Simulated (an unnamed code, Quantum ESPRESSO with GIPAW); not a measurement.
# From a field gradient to a quadrupolar line: 23Na in Na3YCl6

A plane-wave PAW calculation (PBEsol, the unnamed code) gives this electric field gradient, in 10²¹ V/m² and Cartesian axes, at one Na site of Na3YCl6 (atom 8; NaCl6; site symmetry 3):

```
     -0.1934        0.0000        0.0000
      0.0000       -0.1934        0.0000
      0.0000        0.0000        0.3867
```

23Na has spin 3/2, Q = 0.104 barn and |γ|/2π = 11.2688 MHz/T. The cell is the R-3 form of a database entry, atoms and cell relaxed, static and at 0 K. 

**Task.** Find C_Q, η_Q and ν_Q, and the shift and width of the central transition under fast MAS at 9.4 T and 16.4 T.

1. The tensor is symmetric and traceless. Its eigenvalues, ordered by size, are V_xx = -0.1934, V_yy = -0.1934 and V_zz = 0.3867.

2. η_Q = (V_xx − V_yy)/V_zz = 0.000.

3. C_Q = eQV_zz/h. One unit of 10²¹ V/m² with one barn gives 24.18 MHz, so C_Q = 24.18 × 0.104 × 0.3867 = 0.972 MHz. A spectrum shows its size, not its sign.

4. ν_Q = 3C_Q/[2I(2I−1)] = 0.486 MHz in size, and P_Q = |C_Q|√(1 + η²/3) = 0.972 MHz.

5. The resonances lie at ν0 = 105.93 and 184.81 MHz, so ν_Q/ν0 is 0.005 at most and second order holds. The centre of gravity moves by δ_Q = −(3/40)(P_Q/ν0)² F × 10⁶ ppm, with F = [I(I+1) − 3/4]/[I²(2I−1)²] = 0.3333: -2.11 ppm at 9.4 T and -0.692 ppm at 16.4 T.

6. Summing the second-order term over orientations gives a full width of 4.51 ppm (0.48 kHz) and 1.48 ppm (0.27 kHz). In ppm both fall as 1/B²: (9.4/16.4)² = 0.329. The spinning rate must pass the static width for this shape to show cleanly.

Run time: 0.63 s on 4 threads of AMD EPYC 9R45 (Zen 5), shared host (unnamed code, SCF and fields at the nuclei, PBEsol, Na3YCl6, 10 atoms, k-mesh 3×3×3, cutoff 420 eV).

[Banner, clock, file and message-heading lines were taken out of the pw.x and gipaw.x logs.]

[Logs are printed without paths, hosts, clocks, repeated set-up lines and the standing remarks that a program may print on its own settings, such as how far it seeks lower states.]

[Hosts, paths, dates, database ids (printed as entryN), source tags and the programs' standing remarks are cut or masked in the printed files.]

[This study's Quantum ESPRESSO runs used a patched development version (8.0dev).]
